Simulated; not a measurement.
**ScIr3C (Pm-3m): following an unstable mode**

Wanted: the energy along a soft mode of ScIr3C (Pm-3m) and the structure at the end.

Program: an electronic-structure code. Level of theory: DFT PBEsol, scalar-relativistic, plane waves, PAW; PAW set soft_1. Results are calculated unless marked as measured.

## Step 1: Set-up

The structure is cubic, space group Pm-3m (No. 221). The conventional cell has a = 4.585 Å, b = 4.585 Å, c = 4.585 Å, α = 90.00°, β = 90.00°, γ = 90.00°. Nearest to Sc lie 6 Ir at 2.29 Å. Ir has 2 Sc at 2.29 Å nearest. C has 12 Ir at 3.24 Å nearest. Farther neighbours are not listed.

Coordinates:

```cif
data_structure
_symmetry_space_group_name_H-M 'P 1'
_symmetry_Int_Tables_number 1
_cell_length_a 4.5846
_cell_length_b 4.5846
_cell_length_c 4.5846
_cell_angle_alpha 90.000
_cell_angle_beta 90.000
_cell_angle_gamma 90.000
_cell_volume 96.36
loop_
_atom_site_label
_atom_site_type_symbol
_atom_site_fract_x
_atom_site_fract_y
_atom_site_fract_z
_atom_site_occupancy
Sc1 Sc 0.00000 0.00000 0.00000 1
Ir2 Ir 0.50000 0.00000 0.00000 1
Ir3 Ir 0.00000 0.50000 0.00000 1
Ir4 Ir 0.00000 0.00000 0.50000 1
C5 C 0.50000 0.50000 0.50000 1
```

## Step 2: Phonons on a q mesh

The cell comes from relaxations at this level that are not shown. Stability and thermal properties need the whole zone. Linear response on a 4×4×4 q mesh gives force constants as far as a supercell of that size would.

Contents of input.yaml:

```yaml
crystal:
  lattice:
    - [4.5845517381, 0.0, 0.0]
    - [0.0, 4.5845517381, 0.0]
    - [0.0, 0.0, 4.5845517381]
  atoms:
    - { symbol: Sc, position: [0.0, 0.0, 0.0] }
    - { symbol: Ir, position: [0.5, 0.0, 0.0] }
    - { symbol: Ir, position: [0.0, 0.5, 0.0] }
    - { symbol: Ir, position: [0.0, 0.0, 0.5] }
    - { symbol: C, position: [0.5, 0.5, 0.5] }
kpoints:
  mp_grid: { grid: [8, 8, 8] }
hamiltonian:
  xc: pbesol
  pseudopotentials: { kind: paw, paw: { folder: soft_1 }, xc_functional: pbe }
scf:
  occupations: { method: methfessel_paxton, width: 0.2 }
output:
  eigenvalues: true
phonons:
  method: dfpt
  qmesh: [4, 4, 4]
  temperatures: { t_max: 1000, t_step: 50 }
  qpath:
    path:
      - [[0.0, 0.0, 0.0], [0.0, 0.5, 0.0], [0.5, 0.5, 0.0], [0.0, 0.0, 0.0], [0.5, 0.5, 0.5], [0.0, 0.5, 0.0]]
      - [[0.5, 0.5, 0.5], [0.5, 0.5, 0.0]]
    npoints: 10
```

Command:

```bash
> dft run input.yaml --threads 4 --pin off --max-ram 10240MiB --backend cpu --events-out ev --progress --plain --runs-dir out
```

Numbers of over 12 decimals in the logs are rounded to 6 here.

Output:

```text
Engine: dft, x86_64-unknown-linux-gnu
Pseudopotentials: kind: paw
Pseudopotential: Sc, paw, valence charge 11, recommended cutoff 420 eV (normal), soft_1/Sc.paw
Pseudopotential: Ir, paw, valence charge 17, recommended cutoff 420 eV (normal), soft_1/Ir.paw
Pseudopotential: C, paw, valence charge 4, recommended cutoff 420 eV (normal), soft_1/C.paw
Functional definition: PBEsol
  exchange = pbesol_x
  correlation = pbesol_c
Crystal: 5 atoms, lattice volume = 96.359 Å³
Basis set: ecut = 420 eV, 1863 PW (Γ), exchange–correlation on 64×64×64 points (8 copies of the dense FFT grid, shifted against one another)
Bands: 40, of which v1, the nominal top of the filled ones, is band 33 counted from 1 (32 counted from 0)
Symmetry: 48 space group operations
k-points: 35 of 512
Non-local potential: Sc, projectors of the file, l = 0: 3, l = 1: 2, l = 2: 3, l = 3: 1
Non-local potential: Ir, projectors of the file, l = 0: 3, l = 1: 2, l = 2: 2, l = 3: 1
Non-local potential: C, projectors of the file, l = 0: 2, l = 1: 2, l = 2: 1
PAW form: soft (Blöchl's): semilocal exchange-correlation on the pseudo side does not see the compensation charge
PAW frozen core: Sc, regenerated for the run's functional, and the local potential with it (the file was generated under x = pbe(κ = 0.804, μ = 0.219515), c = pbe(β = 0.066725))
PAW frozen core: Ir, regenerated for the run's functional, and the local potential with it (the file was generated under x = pbe(κ = 0.804, μ = 0.219515), c = pbe(β = 0.066725))
PAW frozen core: C, regenerated for the run's functional, and the local potential with it (the file was generated under x = pbe(κ = 0.804, μ = 0.219515), c = pbe(β = 0.066725))
PAW one-centre angular grid: Sc, 590 points (default); XC on 64 Gauss nodes
PAW one-centre angular grid: Ir, 590 points (default); XC on 64 Gauss nodes
PAW one-centre angular grid: C, 110 points (default); XC on 64 Gauss nodes
Initial density: superposition of atomic densities (chi_scale 0.1, normalization cell), built separately for each of the 2 bonded fragments (scf.initial_density.interfragment_charge_transfer: auto; true builds it for the cell as a whole; a typed value also counts as a typed key of the start: scf.initial_density.chi_scale says what that changes, if anything)
Initial wavefunctions: pseudopotential atomic-orbital guess
Functional: x = pbesol(κ = 0.804, μ = 0.123457), c = pbesol(β = 0.046)
SCF iter   1: F=—  HF=-37750.698759 eV  |F-HF|=—  |Δ(HF+E_count)|=         —  Δρ=1.33e-1  dr2=4.49e1  ethr=3.10e-3  ⟨swp⟩=4.9  Hψ=4571  notcnv=0
preconditioner: auto → Kerker (q_TF=auto, 2.562 Å⁻¹)  [metal: Δε(μ)=0.012 eV  Ē_g=4.388 eV  σ=0.200 eV  W_gap=0.05  n_scr=26 (ndim 8)  ℏωp=22.1 eV  f_vac=0.000  D(μ)=7.45/eV (n_scr^D=80)]
SCF iter   2: F=—  HF=-37746.247058 eV  |F-HF|=—  |Δ(HF+E_count)|=    4.45e0  S|Δr|=    0.00e0  Δρ=6.99e-2  dr2=1.39e1  ethr=3.10e-3  ⟨swp⟩=6.0  Hψ=8567  notcnv=0
automatic band count: the SCF goes on with 47 bands, as 40 were too few: they end inside the smearing window of the response
SCF iter   3: F=—  HF=-37744.337720 eV  |F-HF|=—  |Δ(HF+E_count)|=    1.91e0  S|Δr|=    0.00e0  Δρ=4.87e-2  dr2=4.23e0  ethr=3.10e-3  ⟨swp⟩=2.3  Hψ=2779  notcnv=0  defer=157
SCF iter   4: F=—  HF=-37743.995532 eV  |F-HF|=—  |Δ(HF+E_count)|=   3.42e-1  S|Δr|=    0.00e0  Δρ=2.91e-2  dr2=1.53e0  ethr=3.10e-3  ⟨swp⟩=1.9  Hψ=2032  notcnv=0  defer=113
SCF iter   5: F=—  HF=-37743.774081 eV  |F-HF|=—  |Δ(HF+E_count)|=   2.21e-1  S|Δr|=    0.00e0  Δρ=7.48e-3  dr2=9.10e-2  ethr=2.31e-3  ⟨swp⟩=2.0  Hψ=2191  notcnv=0  defer=113
SCF iter   6: F=—  HF=-37743.761106 eV  |F-HF|=—  |Δ(HF+E_count)|=   1.30e-2  S|Δr|=    0.00e0  Δρ=1.08e-3  dr2=1.19e-3  ethr=1.38e-4  ⟨swp⟩=1.6  Hψ=1766  notcnv=0  defer=112
SCF iter   7: F=—  HF=-37743.761392 eV  |F-HF|=—  |Δ(HF+E_count)|=   2.86e-4  S|Δr|=    0.00e0  Δρ=8.47e-4  dr2=1.42e-3  ethr=1.81e-6  ⟨swp⟩=2.1  Hψ=2184  notcnv=0  defer=112
SCF iter   8: F=—  HF=-37743.761255 eV  |F-HF|=—  |Δ(HF+E_count)|=   1.37e-4  S|Δr|=    0.00e0  Δρ=4.13e-4  dr2=3.34e-4  ethr=1.81e-6  ⟨swp⟩=1.3  Hψ=1537  notcnv=0  defer=112
SCF iter   9: F=—  HF=-37743.761214 eV  |F-HF|=—  |Δ(HF+E_count)|=   4.13e-5  S|Δr|=    0.00e0  Δρ=2.31e-5  dr2=7.06e-7  ethr=5.06e-7  ⟨swp⟩=1.5  Hψ=1551  notcnv=0  defer=112
SCF iter  10: F=—  HF=-37743.761219 eV  |F-HF|=—  |Δ(HF+E_count)|=   5.66e-6  S|Δr|=    0.00e0  Δρ=5.00e-6  dr2=2.35e-8  ethr=1.07e-9  ⟨swp⟩=2.1  Hψ=2181  notcnv=0  defer=112
SCF iter  11: F=—  HF=-37743.761219 eV  |F-HF|=—  |Δ(HF+E_count)|=  3.64e-10  S|Δr|=    0.00e0  Δρ=1.42e-6  dr2=2.33e-9  ethr=3.55e-11  ⟨swp⟩=2.0  Hψ=2131  notcnv=0  defer=112
SCF iter  12: F=—  HF=-37743.761219 eV  |F-HF|=—  |Δ(HF+E_count)|=  1.16e-10  S|Δr|=    0.00e0  Δρ=3.93e-7  dr2=1.48e-10  ethr=3.54e-12  ⟨swp⟩=2.0  Hψ=2165  notcnv=0  defer=112
SCF iter  13: F=-37743.761219 eV  HF=-37743.761219 eV  |F-HF|=7.28e-12  |Δ(HF+E_count)|=  7.28e-12  S|Δr|=    0.00e0  Δρ=7.76e-8  dr2=6.93e-12  ethr=1.00e-12  ⟨swp⟩=10.4  Hψ=7848  notcnv=0
SCF 1 converged in 13 iterations: F = -37743.761219 eV  dr2 = 6.93e-12
  greatest PAW one-centre occupation: 1.000 electrons in one spin orbital (limit 2), on the Ir atom at site 3 (counted from 0), in its partial waves of l = 0
Initial density: read from a saved state, or passed on in memory by an earlier SCF of this step, an earlier step, the calling program or the single point that the run made first
iter 1 solved again at ethr=3.41e-7 eV; its pass at ethr=3.10e-3 eV (dr2=2.25e-4 eV) is discarded
SCF iter   1: F=—  HF=-37743.761221 eV  |F-HF|=—  |Δ(HF+E_count)|=         —  Δρ=1.27e-6  dr2=1.23e-9  ethr=3.41e-7  ⟨swp⟩=3.0  Hψ=8021  notcnv=0
eigensolver tolerance schedule: the retry pair's looser diagonalisation over-reported the residual by 182475.45 of it (diagonalisation noise at an unbounded share of the residual, at the tolerance the schedule requests for it); recorded, not acted on — ethr = c·dr2/N_el stays at c = 1.0e-1
preconditioner: auto → Kerker (q_TF=auto, 2.562 Å⁻¹)  [metal: Δε(μ)=0.019 eV  Ē_g=4.335 eV  σ=0.200 eV  W_gap=0.08  n_scr=26 (ndim 8)  ℏωp=22.1 eV  f_vac=0.000  D(μ)=6.72/eV (n_scr^D=80)]
SCF iter   2: F=—  HF=-37743.761219 eV  |F-HF|=—  |Δ(HF+E_count)|=   2.22e-6  S|Δr|=    0.00e0  Δρ=7.76e-7  dr2=3.34e-10  ethr=1.87e-12  ⟨swp⟩=3.5  Hψ=3760  notcnv=0
SCF iter   3: F=—  HF=-37743.761219 eV  |F-HF|=—  |Δ(HF+E_count)|=  5.09e-11  S|Δr|=    0.00e0  Δρ=4.75e-7  dr2=1.45e-10  ethr=1.00e-12  ⟨swp⟩=1.0  Hψ=1400  notcnv=0
SCF iter   4: F=—  HF=-37743.761219 eV  |F-HF|=—  |Δ(HF+E_count)|=  3.64e-11  S|Δr|=    0.00e0  Δρ=2.36e-7  dr2=4.44e-11  ethr=1.00e-12  ⟨swp⟩=1.0  Hψ=1400  notcnv=0
SCF iter   5: F=-37743.761219 eV  HF=-37743.761219 eV  |F-HF|=1.46e-11  |Δ(HF+E_count)|=    0.00e0  S|Δr|=    0.00e0  Δρ=1.09e-7  dr2=9.70e-12  ethr=1.00e-12  ⟨swp⟩=1.1  Hψ=2961  notcnv=0
SCF 2 converged in 5 iterations: F = -37743.761219 eV  dr2 = 9.70e-12
phonons: the bands overlap, so this run is a metal and interpolates without the dipole-dipole term. If the crystal is really an insulator or semiconductor, its LO-TO splitting is missing
NSCF: frozen V_eff on 35 k-points
NSCF: frozen V_eff on 125 k-points
DFPT response loops at q = (0, 0, 0) (fractional): preconditioner auto → Kerker (q_TF=auto, 2.562 Å⁻¹) (partly filled bands, converged f_vac=0.000); β = 1.00, the filter's whole step (`scf.mixing.beta` (0.50) is not read by the response loops under this deck's `scf.mixing.preconditioner`; to damp them name `kerker` or `kerker_dos`, under which they read `scf.mixing.beta`, and type it under 1.00, their step now; both keys bind the ground state too); Broyden in place of MSR1
NSCF: frozen V_eff on 400 k-points
DFPT response loops at q = (0, 0, 0.25) (fractional): mixed as the last ones told, above
NSCF: frozen V_eff on 250 k-points
DFPT response loops at q = (0, 0, -0.5) (fractional): mixed as the last ones told, above
NSCF: frozen V_eff on 640 k-points
DFPT response loops at q = (0, 0.25, 0.25) (fractional): mixed as the last ones told, above
NSCF: frozen V_eff on 400 k-points
DFPT response loops at q = (0, 0.25, -0.5) (fractional): mixed as the last ones told, above
NSCF: frozen V_eff on 250 k-points
DFPT response loops at q = (0, -0.5, -0.5) (fractional): mixed as the last ones told, above
NSCF: frozen V_eff on 1024 k-points
DFPT response loops at q = (0.25, 0.25, 0.25) (fractional): mixed as the last ones told, above
NSCF: frozen V_eff on 640 k-points
DFPT response loops at q = (0.25, 0.25, -0.5) (fractional): mixed as the last ones told, above
NSCF: frozen V_eff on 400 k-points
DFPT response loops at q = (0.25, -0.5, -0.5) (fractional): mixed as the last ones told, above
NSCF: frozen V_eff on 250 k-points
DFPT response loops at q = (-0.5, -0.5, -0.5) (fractional): mixed as the last ones told, above
SCF converged after 13 iterations
Stability not checked: this state was not tested for a lower state beside it, because cold or Methfessel-Paxton smearing, or corrected tetrahedra, fill the levels in a way that the test cannot read (fill_not_monotonic; see scf.lower_state_search)
Free energy (F): -37743.761219 eV
Harris-Foulkes:  -37743.761219 eV  (|F-HF|=7.28e-12)
Internal energy: -37743.758062 eV  (E = F + TS)
E sigma→0 (E₀):  -37743.760430 eV
Entropy (-TS):   -0.003157 eV (-0.631 meV/atom)
Fermi energy:    12.038076 eV
--- Per-component energies (eV) ---
  E_band       = -955.083514
  E_kinetic    = 1914.233617
  E_local      = -7203.380043  (includes V_loc(G=0)·N_el)
  E_nonlocal   = 757.833554
  E_hartree    = 2764.601596
  E_xc         = -808.378570
  E_vxc        = -917.887520  (∫ρ·V_xc dr)
  E_paw        = -28456.535101  (= ΣΔE_a)
  E_vpaw       = -1035.087295  (= ΣTr[D̂ρ^β])
  E_aug_tail   = 0.001139  (compensation charges beyond the density's cutoff)
  E_ewald      = -6713.080425
  E_core_change = 0.946170  (= ΣΔE_core)
  E_smearing   = -0.003157  (= −TS)
  E_closure    = 0.000000  (closes the sum)
  Σ components = -37743.761219   (vs F -37743.761219, Δ=0.00e0)
--- Band table (eV; the first three rows and the last of 35) ---
  k-point 0: bands = [... 29 lower, 11.2721, 11.2721, 11.2721, 12.2565, 12.2565, 12.2565, 12.4898, 14.8396, ... 10 higher]
  k-point 1: bands = [... 29 lower, 11.4685, 11.6482, 11.6482, 12.1851, 12.1851, 12.2567, 12.3986, 14.5191, ... 10 higher]
  k-point 2: bands = [... 29 lower, 11.4352, 11.4352, 11.5985, 12.1271, 12.2571, 12.4354, 12.4354, 14.0850, ... 10 higher]
  k-point 34: bands = [... 29 lower, 11.1580, 11.7005, 11.7005, 12.2317, 12.2317, 12.2317, 13.6557, 14.1998, ... 10 higher]
--- Phonons (Γ-DFPT): 4 representative perturbations + reference (Σ response iterations 15) ---
  ASR residual: 5.163e-5 → 0.000e0 eV/Å²; symmetrization residual: 1.268e-6 eV/Å²
  ASR residual per site (eV/Å²): 2.70e-5 5.16e-5 5.16e-5 5.16e-5 4.03e-7
  Γ frequencies (cm⁻¹): -340.40 -340.40 -340.40 -133.54 -133.54 -133.54 -90.68 -90.68 -90.68 0.00 0.00 0.00 402.29 402.29 402.29
--- Phonons (arbitrary-q DFPT): 10 irreducible q on the 4×4×4 mesh ---
  q = [0.0000, 0.0000, 0.0000] (star 1, of the zone-centre solve; hermiticity 9.84e-8, symmetrization 6.31e-13): -340.40 -340.40 -340.40 -133.54 -133.54 -133.54 -90.68 -90.68 -90.68 -0.00 -0.00 0.00 402.29 402.29 402.29
  q = [0.0000, 0.0000, 0.2500] (star 6, 9 solved perturbations in 1560 linear systems a pass and spin channel, the states on 200 of 512 k-point pairs; hermiticity 1.10e-7, symmetrization 4.80e-13): -329.05 -329.05 -315.32 -132.85 -132.85 -108.64 -94.10 -91.16 -91.16 -42.18 -42.18 108.32 377.29 399.74 399.74
  q = [0.0000, 0.0000, -0.5000] (star 3, 9 solved perturbations in 975 linear systems a pass and spin channel, the states on 125 of 512 k-point pairs; hermiticity 1.60e-7, symmetrization 9.19e-9): -322.63 -322.63 -282.93 -133.56 -133.56 -102.85 -93.71 -93.71 -92.21 -62.45 -62.45 172.56 365.64 398.14 398.14
  q = [0.0000, 0.2500, 0.2500] (star 12, 9 solved perturbations in 2460 linear systems a pass and spin channel, the states on 320 of 512 k-point pairs; hermiticity 9.55e-8, symmetrization 8.49e-14): -331.10 -319.97 -307.96 -130.90 -106.07 -102.67 -93.12 -90.65 -89.75 -61.65 98.88 103.58 379.44 380.15 397.48
  q = [0.0000, 0.2500, -0.5000] (star 12, 15 solved perturbations on 200 of 512 k-point pairs; hermiticity 2.26e-7, symmetrization 1.13e-7): -325.74 -313.03 -301.75 -130.63 -100.09 -98.95 -95.53 -88.12 -83.64 -79.19 91.91 176.07 359.49 380.25 395.70
  q = [0.0000, -0.5000, -0.5000] (star 3, 9 solved perturbations in 975 linear systems a pass and spin channel, the states on 125 of 512 k-point pairs; hermiticity 1.27e-7, symmetrization 3.75e-9): -321.96 -321.96 -301.97 -129.02 -97.34 -97.34 -92.37 -92.37 -86.92 -77.27 177.24 181.31 357.09 357.09 393.99
  q = [0.2500, 0.2500, 0.2500] (star 8, 4 solved perturbations in 1376 linear systems a pass and spin channel, the states on 512 of 512 k-point pairs; hermiticity 7.27e-8, symmetrization 3.70e-13): -332.78 -332.78 -297.98 -102.73 -98.19 -98.19 -88.97 -88.00 -88.00 91.65 91.65 95.95 379.06 381.71 381.71
  q = [0.2500, 0.2500, -0.5000] (star 12, 9 solved perturbations in 2460 linear systems a pass and spin channel, the states on 320 of 512 k-point pairs; hermiticity 2.51e-7, symmetrization 3.01e-8): -335.79 -313.63 -313.31 -97.87 -93.26 -90.83 -87.10 -86.63 -79.96 81.09 82.66 178.86 354.14 379.53 381.68
  q = [0.2500, -0.5000, -0.5000] (star 6, 9 solved perturbations in 1560 linear systems a pass and spin channel, the states on 200 of 512 k-point pairs; hermiticity 2.56e-7, symmetrization 4.27e-8): -327.49 -327.49 -323.72 -89.87 -89.87 -82.23 -82.23 -79.51 -77.12 66.25 179.64 183.28 351.01 351.01 380.20
  q = [-0.5000, -0.5000, -0.5000] (star 1, 4 solved perturbations in 350 linear systems a pass and spin channel, the states on 125 of 512 k-point pairs; hermiticity 5.40e-8, symmetrization 2.70e-8): -336.91 -336.91 -336.91 -80.40 -80.40 -80.40 -69.54 -69.54 -69.54 183.08 183.08 185.38 347.09 347.09 347.09
  sum rule: each row above includes the acoustic sum rule's correction from the zone centre's row sums; it moved no ω² by more than (0.40 cm⁻¹)²
  mesh force constants: q→R imaginary residual 4.20e-19; ASR residual 5.163e-5 → 0.000e0 eV/Å²; symmetrization residual 1.954e-14 eV/Å²
  interpolated dispersion: 62 rows × 15 modes
  density of states and harmonic sums: on the 16×16×16 q-mesh, interpolated from the force constants of a 4×4×4 supercell (no non-analytic term)
  largest difference from the sums on the solved wave vectors: F 1.78e-2 eV, S 3.21e-5 and C_V 1.43e-5 eV/K
  zero-point energy: 0.086298 eV/cell   skipped modes (ω ≤ 0): 1638, of them read as no rigid motion or as one in doubt: 1635 (9.915e0 modes/cell left out, lowest -340.40 cm⁻¹)   left out of the sums: 6.61e-1 of the cell's modes: C_V's classical limit lies that fraction below 3 k_B per atom; for a crystal, a wire or a layer, F and S can be off by more, and a phonons.interpolated_qmesh denser along its periods is the remedy for the sampling
```

Run time: 21 min. Hardware: 4 threads of Intel Xeon Platinum 8488C (Sapphire Rapids), shared host; peak memory 4.5 GiB.

In the SCF lines HF is the Harris–Foulkes energy and dr2 the Hartree energy of the density residual, in eV; the loop may stop once dr2 is under the threshold and the program's other checks hold. Hψ counts applications of the Hamiltonian.

Numbers from this step:

```
volume per atom                                         : 19.27 Å³
gap on the k-mesh                                       : 0 eV
sum-rule residual before enforcement                    : 5.16e-5 eV/Å²
lowest frequency on the path                            : -340.4 cm⁻¹
point group                                             : m-3m
highest frequency on the path or at a solved wavevector : 402.3 cm⁻¹
highest optical mode at the zone centre (no LO-TO term) : 402.3 cm⁻¹
lowest optical zone-centre mode                         : -340.4 cm⁻¹
lowest mode on the q mesh (acoustic modes at Γ apart)   : -340.4 cm⁻¹
```

Frequencies (cm⁻¹) solved at each irreducible wavevector; negative means imaginary. Frequencies by wavevector, by row:

```csv
q in reciprocal lattice units,star,mode 1,mode 2,mode 3,mode 4,mode 13,mode 14,mode 15
0 0 0,1,-340.4,-340.4,-340.4,-133.5,402.3,402.3,402.3
0 0 0.25,6,-329.1,-329.1,-315.3,-132.8,377.3,399.7,399.7
0 0 -0.5,3,-322.6,-322.6,-282.9,-133.6,365.6,398.1,398.1
0 0.25 0.25,12,-331.1,-320,-308,-130.9,379.4,380.1,397.5
0 0.25 -0.5,12,-325.7,-313,-301.8,-130.6,359.5,380.2,395.7
0 -0.5 -0.5,3,-322,-322,-302,-129,357.1,357.1,394
0.25 0.25 0.25,8,-332.8,-332.8,-298,-102.7,379.1,381.7,381.7
0.25 0.25 -0.5,12,-335.8,-313.6,-313.3,-97.9,354.1,379.5,381.7
0.25 -0.5 -0.5,6,-327.5,-327.5,-323.7,-89.9,351,351,380.2
-0.5 -0.5 -0.5,1,-336.9,-336.9,-336.9,-80.4,347.1,347.1,347.1
```

Interpolated from a 4×4×4 q mesh. Phonon branches along the path, in cm⁻¹:

```csv
point,branch 1,branch 2,branch 3,branch 4,branch 12,branch 13,branch 14,branch 15
Γ,-340,-340,-340,-134,0,402,402,402
halfway,-329,-329,-315,-133,108,377,400,400
X,-323,-323,-283,-134,173,366,398,398
halfway,-326,-313,-302,-131,176,360,380,396
M,-322,-322,-302,-129,181,357,357,394
halfway,-331,-320,-308,-131,104,379,380,398
Γ,-340,-340,-340,-134,0,402,402,402
halfway,-333,-333,-298,-103,96,379,382,382
R,-337,-337,-337,-80,185,347,347,347
halfway,-336,-314,-313,-98,179,354,380,382
X,-323,-323,-283,-134,173,366,398,398
jump to R,-337,-337,-337,-80,185,347,347,347
halfway,-328,-328,-324,-90,183,351,351,380
M,-322,-322,-302,-129,181,357,357,394
```

Symmetry leaves 10 wavevectors to solve. The lowest mode among them, the acoustic zeros apart, lies at Γ and is imaginary, 340.4i cm⁻¹, so the energy falls along it.

## Step 3: The mode frozen in, largest atomic shift 0 Å

The mode followed lies at Γ with frequency 340.4i cm⁻¹ and is 3-fold degenerate, the softest among the wavevectors solved. At small amplitude the distorted cell has space group no. 160 by a symmetry search on the positions. The undistorted cell that holds it gives the zero of energy on the same k mesh.

input.yaml, the sections that differ from step 2:

```yaml
output:
  forces: true
  stress: true
  eigenvalues: true
# crystal, kpoints, hamiltonian, scf: as in step 2
# phonons: removed
```

Output:

```text
[...]
Crystal: 5 atoms, lattice volume = 96.359 Å³
Basis set: ecut = 420 eV, 1863 PW (Γ), exchange–correlation on 64×64×64 points (8 copies of the dense FFT grid, shifted against one another)
Bands: 40, of which v1, the nominal top of the filled ones, is band 33 counted from 1 (32 counted from 0)
Symmetry: 48 space group operations
[...]
k-points: 35 of 512
[...]
k-point 0: bands = [... 29 lower, 11.2721, 11.2721, 11.2721, 12.2565, 12.2565, 12.2565, 12.4898, 14.8396, ... 3 higher]
  k-point 1: bands = [... 29 lower, 11.4685, 11.6482, 11.6482, 12.1851, 12.1851, 12.2567, 12.3986, 14.5190, ... 3 higher]
  k-point 2: bands = [... 29 lower, 11.4352, 11.4352, 11.5985, 12.1271, 12.2571, 12.4353, 12.4353, 14.0849, ... 3 higher]
  k-point 34: bands = [... 29 lower, 11.1580, 11.7005, 11.7005, 12.2317, 12.2317, 12.2317, 13.6557, 14.1997, ... 3 higher]
[key lines of the parts left out:]
SCF converged after 10 iterations
Free energy (F): -37743.761219 eV
Fermi energy:    12.038049 eV
P = ⅓ Tr σ = 0.0066 GPa (0.066 kbar)
```

It took 2.5 s on 4 threads; peak memory 0.49 GiB; 8.4 s of CPU time.

Numbers from this step:

- pressure: 0.006550 GPa
- energy from the undistorted cell: 0 meV/atom

The run ends at a pressure of 0.01 GPa.

[end of part 1 of 3]

[Logs are printed without paths, hosts, clocks, repeated set-up lines and the standing remarks that a program may print on its own settings, such as how far it seeks lower states.]

[Hosts, paths, dates, database ids (printed as entryN), source tags and the programs' standing remarks are cut or masked in the printed files.]
